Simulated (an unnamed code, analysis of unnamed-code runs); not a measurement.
## The complex V_Al-H in Al2O3 (R-3c) at charge 0

How does the lattice of Al2O3 (R-3c) respond to V_Al-H at charge 0, and which states lie at the filling edge? The model is a cell of 80 host atoms with 1 Al taken out and 1 H put in.

Main program and level: unnamed code; plane-wave PAW DFT, PBE; relaxation and single points of a defect supercell.

## Step 1: The structure

The cell holds 80 atoms: 31 Al, 48 O and 1 H. Cell: a = 10.361 Å, b = 10.361 Å, c = 10.361 Å, α = 55.3°, β = 55.3°, γ = 55.3°. It derives from Al2O3 (space group R-3c). Nearest the centre at fractional (0.426, 0.426, 0.426): H80 at 0.87 Å, O48 at 1.87 Å, O25 at 1.87 Å, O19 at 1.87 Å, O17 at 1.99 Å, O24 at 1.99 Å, O46 at 1.99 Å, Al1 at 2.68 Å.

The host's dielectric constants go in as inputs: (3.29, 3.29, 3.26) for the electrons alone, (9.66, 9.66, 11.75) with the ions, from a response run on this crystal (DFPT, PBEsol) at that run's own cell.

The cell's shortest repeat is 9.6 Å.

The run is spin-polarised, with the moment locked to 2 μB.

## Step 2: Relaxing the atoms, PBE

Each atom starts 0.05 Å or so off its site in a random direction. Forces are taken at the zone centre alone. The moment is locked at 2 μB to get this spin state; other moments, where tried, are runs of their own.

q0_M2.relax_smeared/input.yaml reads:

```yaml
crystal:
  lattice:
    - [4.80788353, 2.77583285, 8.7484142]
    - [-4.80788353, 2.77583285, 8.7484142]
    - [0.0, -5.5516657, 8.7484142]
  atoms:
    - { symbol: Al, position: [0.32394385, 0.32394385, 0.32394385] }
    - { symbol: Al, position: [0.07394385, 0.07394385, 0.07394385] }
    - { symbol: Al, position: [0.17605615, 0.17605615, 0.17605615] }
    - { symbol: O, position: [0.22192543, 0.02807457, 0.375] }
    - { symbol: O, position: [0.47192543, 0.125, 0.27807457] }
    - { symbol: O, position: [0.02807457, 0.375, 0.22192543] }
    - { symbol: O, position: [0.375, 0.22192543, 0.02807457] }
    - { symbol: O, position: [0.125, 0.27807457, 0.47192543] }
    - { symbol: O, position: [0.27807457, 0.47192543, 0.125] }
    - { symbol: Al, position: [0.32394385, 0.32394385, 0.82394385] }
    - { symbol: Al, position: [0.42605615, 0.42605615, 0.92605615] }
    - { symbol: Al, position: [0.07394385, 0.07394385, 0.57394385] }
    - { symbol: Al, position: [0.17605615, 0.17605615, 0.67605615] }
    - { symbol: O, position: [0.22192543, 0.02807457, 0.875] }
    - { symbol: O, position: [0.47192543, 0.125, 0.77807457] }
    - { symbol: O, position: [0.02807457, 0.375, 0.72192543] }
    - { symbol: O, position: [0.375, 0.22192543, 0.52807457] }
    - { symbol: O, position: [0.125, 0.27807457, 0.97192543] }
    - { symbol: O, position: [0.27807457, 0.47192543, 0.625] }
    - { symbol: Al, position: [0.32394385, 0.82394385, 0.32394385] }
    - { symbol: Al, position: [0.42605615, 0.92605615, 0.42605615] }
    - { symbol: Al, position: [0.07394385, 0.57394385, 0.07394385] }
    - { symbol: Al, position: [0.17605615, 0.67605615, 0.17605615] }
    - { symbol: O, position: [0.22192543, 0.52807457, 0.375] }
    - { symbol: O, position: [0.47192543, 0.625, 0.27807457] }
    - { symbol: O, position: [0.02807457, 0.875, 0.22192543] }
    - { symbol: O, position: [0.375, 0.72192543, 0.02807457] }
    - { symbol: O, position: [0.125, 0.77807457, 0.47192543] }
    - { symbol: O, position: [0.27807457, 0.97192543, 0.125] }
    - { symbol: Al, position: [0.32394385, 0.82394385, 0.82394385] }
    - { symbol: Al, position: [0.42605615, 0.92605615, 0.92605615] }
    - { symbol: Al, position: [0.07394385, 0.57394385, 0.57394385] }
    - { symbol: Al, position: [0.17605615, 0.67605615, 0.67605615] }
    - { symbol: O, position: [0.22192543, 0.52807457, 0.875] }
    - { symbol: O, position: [0.47192543, 0.625, 0.77807457] }
    - { symbol: O, position: [0.02807457, 0.875, 0.72192543] }
    - { symbol: O, position: [0.375, 0.72192543, 0.52807457] }
    - { symbol: O, position: [0.125, 0.77807457, 0.97192543] }
    - { symbol: O, position: [0.27807457, 0.97192543, 0.625] }
    - { symbol: Al, position: [0.82394385, 0.32394385, 0.32394385] }
    - { symbol: Al, position: [0.92605615, 0.42605615, 0.42605615] }
    - { symbol: Al, position: [0.57394385, 0.07394385, 0.07394385] }
    - { symbol: Al, position: [0.67605615, 0.17605615, 0.17605615] }
    - { symbol: O, position: [0.72192543, 0.02807457, 0.375] }
    - { symbol: O, position: [0.97192543, 0.125, 0.27807457] }
    - { symbol: O, position: [0.52807457, 0.375, 0.22192543] }
    - { symbol: O, position: [0.875, 0.22192543, 0.02807457] }
    - { symbol: O, position: [0.625, 0.27807457, 0.47192543] }
    - { symbol: O, position: [0.77807457, 0.47192543, 0.125] }
    - { symbol: Al, position: [0.82394385, 0.32394385, 0.82394385] }
    - { symbol: Al, position: [0.92605615, 0.42605615, 0.92605615] }
    - { symbol: Al, position: [0.57394385, 0.07394385, 0.57394385] }
    - { symbol: Al, position: [0.67605615, 0.17605615, 0.67605615] }
    - { symbol: O, position: [0.72192543, 0.02807457, 0.875] }
    - { symbol: O, position: [0.97192543, 0.125, 0.77807457] }
    - { symbol: O, position: [0.52807457, 0.375, 0.72192543] }
    - { symbol: O, position: [0.875, 0.22192543, 0.52807457] }
    - { symbol: O, position: [0.625, 0.27807457, 0.97192543] }
    - { symbol: O, position: [0.77807457, 0.47192543, 0.625] }
    - { symbol: Al, position: [0.82394385, 0.82394385, 0.32394385] }
    - { symbol: Al, position: [0.92605615, 0.92605615, 0.42605615] }
    - { symbol: Al, position: [0.57394385, 0.57394385, 0.07394385] }
    - { symbol: Al, position: [0.67605615, 0.67605615, 0.17605615] }
    - { symbol: O, position: [0.72192543, 0.52807457, 0.375] }
    - { symbol: O, position: [0.97192543, 0.625, 0.27807457] }
    - { symbol: O, position: [0.52807457, 0.875, 0.22192543] }
    - { symbol: O, position: [0.875, 0.72192543, 0.02807457] }
    - { symbol: O, position: [0.625, 0.77807457, 0.47192543] }
    - { symbol: O, position: [0.77807457, 0.97192543, 0.125] }
    - { symbol: Al, position: [0.82394385, 0.82394385, 0.82394385] }
    - { symbol: Al, position: [0.92605615, 0.92605615, 0.92605615] }
    - { symbol: Al, position: [0.57394385, 0.57394385, 0.57394385] }
    - { symbol: Al, position: [0.67605615, 0.67605615, 0.67605615] }
    - { symbol: O, position: [0.72192543, 0.52807457, 0.875] }
    - { symbol: O, position: [0.97192543, 0.625, 0.77807457] }
    - { symbol: O, position: [0.52807457, 0.875, 0.72192543] }
    - { symbol: O, position: [0.875, 0.72192543, 0.52807457] }
    - { symbol: O, position: [0.625, 0.77807457, 0.97192543] }
    - { symbol: O, position: [0.77807457, 0.97192543, 0.625] }
    - { symbol: H, position: [0.518791, 0.357068, 0.447435] }
  host:
    repeats: [2, 2, 2]
    atoms:
      - { symbol: Al, position: [0.64788771, 0.64788771, 0.64788771] }
      - { symbol: Al, position: [0.85211229, 0.85211229, 0.85211229] }
      # ... 8 more atoms of the perfect host
basis:
  ecutwfc: 420
  xc_grid: 2
hamiltonian:
  xc: pbe
  pseudopotentials: { kind: paw, paw: { folder: soft_1 } }
kpoints:
  mp_grid: { grid: [1, 1, 1] }
magnetization:
  spin_polarized: true
  initial_magnetization: 2
  spin_locking: { lock_magnetization: hard }
scf:
  occupations: { method: fermi_dirac, width: 0.01 }
  max_iter: 60
output:
  forces: true
  charged_corrections:
    epsilon: [3.29, 3.29, 3.26]
    static_epsilon: [9.66, 9.66, 11.75]
    defect_position: [0.426056, 0.426056, 0.426056]
relax:
  f_tol: 0.01
  max_steps: 80
  random_displacement: { amplitude: 0.05, seed: 6042 }
checkpoint:
  write: "../q0_M2.relax_smeared.run"
  compress: false
  write_wavefunctions: true
  write_every: 100000
```

The run is started by

```bash
$ dft run input.yaml --threads 4 --pin off --max-ram 11304MiB --backend cpu --events-out ev --progress --plain --runs-dir out
```

Numbers of over 12 decimals in the logs are rounded to 6 here.

Output:

```text
[... repeated set-up lines and file paths are left out, and long positions are rounded to six places ...]
Engine: dft, aarch64-unknown-linux-gnu
Pseudopotentials: kind: paw
Pseudopotential: Al, paw, valence charge 3, recommended cutoff 420 eV (normal), soft_1/Al.paw
Pseudopotential: O, paw, valence charge 6, recommended cutoff 420 eV (normal), soft_1/O.paw
Pseudopotential: H, paw, valence charge 1, recommended cutoff 420 eV (normal), soft_1/H.paw
Functional definition: PBE
  parameter kappa = 0.804
  parameter beta = 0.066725
  exchange = pbe_x(kappa = kappa, mu = beta*pi^2/3)
  correlation = pbe_c(beta = beta)
Crystal: 80 atoms, lattice volume = 700.532 Å³
Basis set: ecut = 420 eV, 13721 PW (Γ), exchange–correlation on 144×144×144 points (8 copies of the dense FFT grid, shifted against one another)
Bands: 272, of which v1, the nominal top of the filled ones, is band 191 counted from 1 (190 counted from 0)
Symmetry: 1 space group operations
k-points: 1
Non-local potential: Al, projectors of the file, l = 0: 2, l = 1: 2, l = 2: 1
Non-local potential: O, projectors of the file, l = 0: 2, l = 1: 2, l = 2: 1
Non-local potential: H, projectors of the file, l = 0: 2, l = 1: 1
PAW form: soft (Blöchl's): semilocal exchange-correlation on the pseudo side does not see the compensation charge
PAW one-centre angular grid: Al, 110 points (default); XC on 64 Gauss nodes
PAW one-centre angular grid: O, 110 points (default); XC on 64 Gauss nodes
PAW one-centre angular grid: H, 110 points (default); XC on 64 Gauss nodes
Initial density: superposition of atomic densities (chi_scale 0.1, normalization cell, long waves kept (reshape's long-wave potential 0.16 eV rms))
Starting moments: Σ|m| = 2 μB on 80 of 80 sites
Initial wavefunctions: pseudopotential atomic-orbital guess
Functional: x = pbe(κ = 0.804, μ = 0.219515), c = pbe(β = 0.066725)
SCF iter   1: F=—  HF=-44051.305596 eV  |F-HF|=—  |Δ(HF+E_count)|=         —  Δρ=6.62e-2 (↑6.41e-2 ↓6.62e-2)  dr2=1.09e2  dr2_m=1.14e0  M=2.000 μB ∫|m|=2.034 μB  β_m=0.30  ethr=3.10e-3  ⟨swp⟩=6.0  Hψ=2300  notcnv=0  defer=111
preconditioner: auto → Resta (q_TF=auto, 2.466 Å⁻¹)  ε∞=3.3  [insulator: Δε(μ)=0.137 eV  Ē_g=17.889 eV  σ=0.010 eV  W_gap=1.00  n_scr=174 (ndim 8)  ℏωp=27.4 eV  f_vac=0.000  D(μ)=0.21/eV (n_scr^D=0)  ε∞_Penn≈3.3]
spin=Collinear: Resta preconditioning applied to the charge; magnetization (m = ρ↑ − ρ↓) channel mixes plain (no charge-response kernel on spin).
SCF iter   2: F=—  HF=-44029.873159 eV  |F-HF|=—  |Δ(HF+E_count)|=    2.14e1  Δρ=4.13e-2 (↑3.07e-2 ↓4.13e-2)  dr2=3.43e1  dr2_m=1.36e0  M=2.000 μB ∫|m|=2.069 μB  β_m=0.40  ethr=3.10e-3  ⟨swp⟩=2.5  Hψ=999  notcnv=0  defer=150
SCF iter   3: F=—  HF=-44026.838323 eV  |F-HF|=—  |Δ(HF+E_count)|=    3.03e0  Δρ=3.90e-2 (↑1.90e-2 ↓3.90e-2)  dr2=2.03e1  dr2_m=1.27e0  M=2.000 μB ∫|m|=2.135 μB  β_m=0.36  ethr=3.10e-3  ⟨swp⟩=3.0  Hψ=1222  notcnv=0  defer=153
SCF iter   4: F=—  HF=-44024.285300 eV  |F-HF|=—  |Δ(HF+E_count)|=    2.55e0  Δρ=2.80e-2 (↑1.20e-2 ↓2.80e-2)  dr2=8.33e0  dr2_m=9.21e-1  M=2.000 μB ∫|m|=2.154 μB  β_m=0.56  ethr=3.10e-3  ⟨swp⟩=2.0  Hψ=646  notcnv=0  defer=153
SCF iter   5: F=—  HF=-44024.348752 eV  |F-HF|=—  |Δ(HF+E_count)|=   6.35e-2  Δρ=3.09e-2 (↑8.47e-3 ↓3.09e-2)  dr2=1.26e1  dr2_m=1.15e0  M=2.000 μB ∫|m|=2.182 μB  β_m=0.46  ethr=2.18e-3  ⟨swp⟩=2.5  Hψ=809  notcnv=0  defer=153
SCF iter   6: F=—  HF=-44024.281900 eV  |F-HF|=—  |Δ(HF+E_count)|=   6.69e-2  Δρ=2.60e-2 (↑5.12e-3 ↓2.60e-2)  dr2=8.32e0  dr2_m=8.25e-1  M=2.000 μB ∫|m|=2.185 μB  β_m=0.38  ethr=2.18e-3  ⟨swp⟩=2.5  Hψ=682  notcnv=0  defer=153
SCF iter   7: F=—  HF=-44023.682413 eV  |F-HF|=—  |Δ(HF+E_count)|=   5.99e-1  Δρ=1.74e-2 (↑2.32e-3 ↓1.74e-2)  dr2=3.54e0  dr2_m=4.25e-1  M=2.000 μB ∫|m|=2.159 μB  β_m=0.69  ethr=2.18e-3  ⟨swp⟩=2.0  Hψ=400  notcnv=0  defer=153
SCF iter   8: F=—  HF=-44023.757065 eV  |F-HF|=—  |Δ(HF+E_count)|=   7.47e-2  Δρ=2.14e-2 (↑3.08e-3 ↓2.14e-2)  dr2=4.71e0  dr2_m=5.92e-1  M=2.000 μB ∫|m|=2.199 μB  β_m=0.44  ethr=9.27e-4  ⟨swp⟩=2.5  Hψ=642  notcnv=0  defer=152
SCF iter   9: F=—  HF=-44023.533626 eV  |F-HF|=—  |Δ(HF+E_count)|=   2.23e-1  Δρ=9.09e-3 (↑8.23e-4 ↓9.09e-3)  dr2=7.71e-1  dr2_m=1.40e-1  M=2.000 μB ∫|m|=2.151 μB  β_m=0.62  ethr=9.27e-4  ⟨swp⟩=2.0  Hψ=407  notcnv=0  defer=152
SCF iter  10: F=—  HF=-44023.514635 eV  |F-HF|=—  |Δ(HF+E_count)|=   1.90e-2  Δρ=7.40e-3 (↑4.50e-4 ↓7.40e-3)  dr2=5.47e-1  dr2_m=8.69e-2  M=2.000 μB ∫|m|=2.145 μB  β_m=0.69  ethr=2.02e-4  ⟨swp⟩=2.0  Hψ=511  notcnv=0  defer=152
SCF iter  11: F=—  HF=-44023.513609 eV  |F-HF|=—  |Δ(HF+E_count)|=   1.03e-3  Δρ=1.07e-2 (↑3.30e-4 ↓1.07e-2)  dr2=1.02e0  dr2_m=1.85e-1  M=2.000 μB ∫|m|=2.151 μB  β_m=0.71  ethr=1.43e-4  ⟨swp⟩=2.0  Hψ=403  notcnv=0  defer=152
SCF iter  12: F=—  HF=-44023.503789 eV  |F-HF|=—  |Δ(HF+E_count)|=   9.82e-3  Δρ=2.33e-3 (↑3.86e-4 ↓2.33e-3)  dr2=4.76e-2  dr2_m=8.02e-3  M=2.000 μB ∫|m|=2.138 μB  β_m=0.77  ethr=1.43e-4  ⟨swp⟩=1.0  Hψ=392  notcnv=0  defer=152
SCF iter  13: F=—  HF=-44023.504443 eV  |F-HF|=—  |Δ(HF+E_count)|=   6.54e-4  Δρ=2.67e-3 (↑2.96e-4 ↓2.67e-3)  dr2=6.84e-2  dr2_m=1.08e-2  M=2.000 μB ∫|m|=2.142 μB  β_m=0.77  ethr=1.25e-5  ⟨swp⟩=2.0  Hψ=693  notcnv=0  defer=152
[...]
relax step   3: F+E_penalty+E_count = -44025.75690481 eV  Δ(F+E_penalty+E_count) = -5.063e-1 eV  max|allowed force component| = 8.065e0 eV/Å  Δτ_max = 0.1958 Å  (16 SCF iters, dr2 threshold 1.00e-4 eV, accepted)
relax step   4: F+E_penalty+E_count = -44026.24710071 eV  Δ(F+E_penalty+E_count) = -4.902e-1 eV  max|allowed force component| = 7.200e-1 eV/Å  Δτ_max = 0.1261 Å  (13 SCF iters, dr2 threshold 1.00e-4 eV, accepted)
relax step   5: F+E_penalty+E_count = -44026.26005907 eV  Δ(F+E_penalty+E_count) = -1.296e-2 eV  max|allowed force component| = 1.428e-1 eV/Å  Δτ_max = 0.0386 Å  (11 SCF iters, dr2 threshold 3.24e-5 eV, accepted)
relax step   6: F+E_penalty+E_count = -44026.24681008 eV  Δ(F+E_penalty+E_count) = +1.325e-2 eV  max|allowed force component| = 2.914e-1 eV/Å  Δτ_max = 0.1223 Å  (13 SCF iters, dr2 threshold 1.28e-6 eV, rejected (line search))
relax step   7: F+E_penalty+E_count = -44026.27204879 eV  Δ(F+E_penalty+E_count) = -1.199e-2 eV  max|allowed force component| = 4.578e-2 eV/Å  Δτ_max = 0.0153 Å  (16 SCF iters, accepted)
relax step   8: F+E_penalty+E_count = -44026.26980870 eV  Δ(F+E_penalty+E_count) = +2.240e-3 eV  max|allowed force component| = 7.998e-2 eV/Å  Δτ_max = 0.0258 Å  (14 SCF iters, dr2 threshold 1.31e-7 eV, rejected (line search))
relax step   9: F+E_penalty+E_count = -44026.27211459 eV  Δ(F+E_penalty+E_count) = -6.581e-5 eV  max|allowed force component| = 2.473e-2 eV/Å  Δτ_max = 0.0115 Å  (15 SCF iters, accepted)
relax step  10: F+E_penalty+E_count = -44026.27247815 eV  Δ(F+E_penalty+E_count) = -3.636e-4 eV  max|allowed force component| = 1.462e-2 eV/Å  Δτ_max = 0.0031 Å  (13 SCF iters, accepted)
relax step  11: F+E_penalty+E_count = -44026.27254548 eV  Δ(F+E_penalty+E_count) = -6.733e-5 eV  max|allowed force component| = 1.055e-2 eV/Å  Δτ_max = 0.0018 Å  (11 SCF iters, accepted)
[...]
relax step  12: F+E_penalty+E_count = -44026.27254714 eV  Δ(F+E_penalty+E_count) = -1.658e-6 eV  max|allowed force component| = 6.856e-3 eV/Å  Δτ_max = 0.0032 Å  (9 SCF iters, accepted)
NSCF: frozen V_eff on 1 k-points
the band table was solved once a step of the walk had ended and its energy, with any forces and stress, was formed, with the checks that follow a solve (2504 applications of the Hamiltonian). They found nothing against the state; [...]
SCF converged after 9 iterations
Stability checked in part: among states of this total moment the steps that led to this state did not find it unstable. No probe was made; neither looks for a lower state of another moment (fixed_total_moment; see scf.lower_state_search)
Magnetization: 2.0000 μB (192.0000 up, 190.0000 down)
Absolute magnetization: 2.1604 μB (∫|ρ↑−ρ↓|, with the PAW one-centre terms)
Spin contamination: 0.0033 ħ² per cell (⟨S²⟩ above its minimum at these occupations)
Per-site moments (μB) at R_I (Å): [(-0.00173563, 0.782563), (-0.000135679, 0.770284), (-5.828124895220532e-5, 0.769806), [... 77 left out ...]
Free energy (F): -44026.272547 eV
Harris-Foulkes:  -44026.272547 eV  (|F-HF|=3.06e-10)
Internal energy: -44026.267390 eV  (E = F + TS)
E sigma→0 (E₀):  -44026.269968 eV
Entropy (-TS):   -0.005157 eV (-0.064 meV/atom)
Fermi energy:    7.396537 (↑ 10.075181, ↓ 7.396537) eV
--- Per-component energies (eV) ---
  E_band       = 308.670816
  E_kinetic    = 9070.362413
  E_local      = -16091.871151  (includes V_loc(G=0)·N_el)
  E_nonlocal   = 2796.047648
  E_hartree    = 6080.976764
  E_xc         = -4691.705000
  E_vxc        = -5407.818216  (∫ρ·V_xc dr)
  E_paw        = -22387.261529  (= ΣΔE_a)
  E_vpaw       = -2220.040280  (= ΣTr[D̂ρ^β])
  E_aug_tail   = 0.036936  (compensation charges beyond the density's cutoff)
  E_ewald      = -18802.853471
  E_smearing   = -0.005157  (= −TS)
  E_closure    = -0.000000  (closes the sum)
  Σ components = -44026.272547   (vs F -44026.272547, Δ=0.00e0)
--- Forces (eV/Å), atoms counted from 1 ---
  atom   1  Al     0.00216330    -0.00152329     0.00401127
  atom   2  Al    -0.00009508    -0.00082712    -0.00065562
  [... 14 atoms left out ...]
  atom  17  O      0.00062926     0.00076234    -0.00099745
  [... 1 atom left out ...]
  atom  19  O      0.00090007    -0.00030086    -0.00072238
  [... 4 atoms left out ...]
  atom  24  O      0.00091276     0.00011287     0.00022876
  atom  25  O      0.00059385     0.00067118    -0.00143257
  [... 6 atoms left out ...]
  atom  32  Al    -0.00187192     0.00086610    -0.00034338
  [... 13 atoms left out ...]
  atom  46  O     -0.00193687    -0.00051796    -0.00125802
  [... 1 atom left out ...]
  atom  48  O     -0.00610756    -0.00039942    -0.00120024
  [... 13 atoms left out ...]
  atom  62  Al    -0.00276912     0.00095533     0.00258996
  [... 17 atoms left out ...]
  atom  80  H      0.00685583     0.00055642     0.00438916
  max |Σ_I F_I| component: 2.45e-5 eV/Å
--- Band table (eV) ---
  k-point 0 ↑: bands = ["-12.0818", "-11.6862", "-10.9724", "-10.9527", [... 264 left out ...] "20.0214", "20.0654", "20.1036", "20.1744"]
  k-point 0 ↓: bands = ["-12.0565", "-11.6629", "-10.9429", "-10.9123", [... 264 left out ...] "20.0363", "20.0747", "20.1174", "20.1899"]
--- Relaxed structure (12 steps of the walk, 10 accepted, 0 SCFs on fresh bases) ---
  F+E_penalty+E_count = -44026.27254714 eV   max|allowed force component| = 6.856e-3 eV/Å
  atoms:
    - { symbol: Al, position: [0.330433, 0.328056, 0.329821] }
    - { symbol: Al, position: [0.073716, 0.074406, 0.073541] }
    [... 14 atoms left out ...]
    - { symbol: O, position: [0.371344, 0.208789, 0.533196] }
    [... 1 atom left out ...]
    - { symbol: O, position: [0.263320, 0.474591, 0.639161] }
    [... 4 atoms left out ...]
    - { symbol: O, position: [0.206764, 0.534042, 0.370167] }
    - { symbol: O, position: [0.475065, 0.637815, 0.264258] }
    [... 6 atoms left out ...]
    - { symbol: Al, position: [0.083911, 0.569861, 0.568363] }
    [... 13 atoms left out ...]
    - { symbol: O, position: [0.532868, 0.370817, 0.208880] }
    [... 1 atom left out ...]
    - { symbol: O, position: [0.630785, 0.277188, 0.468874] }
    [... 13 atoms left out ...]
    - { symbol: Al, position: [0.569364, 0.567639, 0.084262] }
    [... 17 atoms left out ...]
    - { symbol: H, position: [0.530919, 0.380173, 0.454768] }
```

The job ended after 3.3 min (4 threads of Arm Neoverse V1, shared host; peak memory 1.4 GiB).

Relaxation path:

| step | energy less that of the first step (eV) | largest force component (eV/Å) |
| --- | --- | --- |
| 1 | 0.0000 | 2.6368 |
| 2 | -1.7473 | 1.9510 |
| 3 | -2.2535 | 8.0651 |
| 4 | -2.7437 | 0.7200 |
| 5 | -2.7567 | 0.1428 |
| 6 | -2.7434 | 0.2914 |
| 7 | -2.7687 | 0.0458 |
| 8 | -2.7664 | 0.0800 |
| 9 | -2.7688 | 0.0247 |
| 10 | -2.7691 | 0.0146 |
| 11 | -2.7692 | 0.0106 |
| 12 | -2.7692 | 0.0069 |

Relaxation steps 6, 8 were tried and not accepted.

The atoms that moved most (Å, from the sites as typed, ahead of the random displacement, the mean shift of all atoms taken out):

| atom | dx | dy | dz | length |
| --- | --- | --- | --- | --- |
| H80 | -0.052 | 0.054 | 0.370 | 0.378 |
| O24 | -0.101 | -0.002 | -0.125 | 0.160 |
| O19 | -0.083 | -0.116 | 0.016 | 0.143 |
| Al1 | 0.012 | -0.007 | 0.142 | 0.143 |
| O46 | 0.044 | 0.071 | -0.111 | 0.139 |
| O17 | 0.046 | -0.078 | -0.104 | 0.138 |
| O25 | -0.046 | 0.118 | 0.017 | 0.127 |
| Al62 | 0.009 | -0.091 | -0.007 | 0.092 |

The largest force component ends at 0.0069 eV/Å, within the tolerance of 0.01 eV/Å. The energy fell by 2.77 eV, counted from the randomly displaced start.

Neighbours of the ideal centre at the end:

| atom | distance (Å) |
| --- | --- |
| H80 | 1.055 |
| O48 | 1.908 |
| O25 | 1.998 |
| O19 | 2.008 |
| O17 | 2.124 |
| O46 | 2.127 |
| O24 | 2.148 |
| Al1 | 2.536 |

Neighbours of the added atoms: H80: O48 0.98, O25 2.21, O19 2.30 Å.

(Continued in part 2 of 2.)

[Logs are printed without paths, hosts, clocks, repeated set-up lines and the standing remarks that a program may print on its own settings, such as how far it seeks lower states.]

[Hosts, paths, dates, database ids (printed as entryN), source tags and the programs' standing remarks are cut or masked in the printed files.]

[A defect's name tells the site on which it was built; relaxed atoms can leave that site.]

[For some hosts the program warned that the k-mesh of the response run may be too coarse for force constants and the static dielectric constant; such warnings are not shown here.]
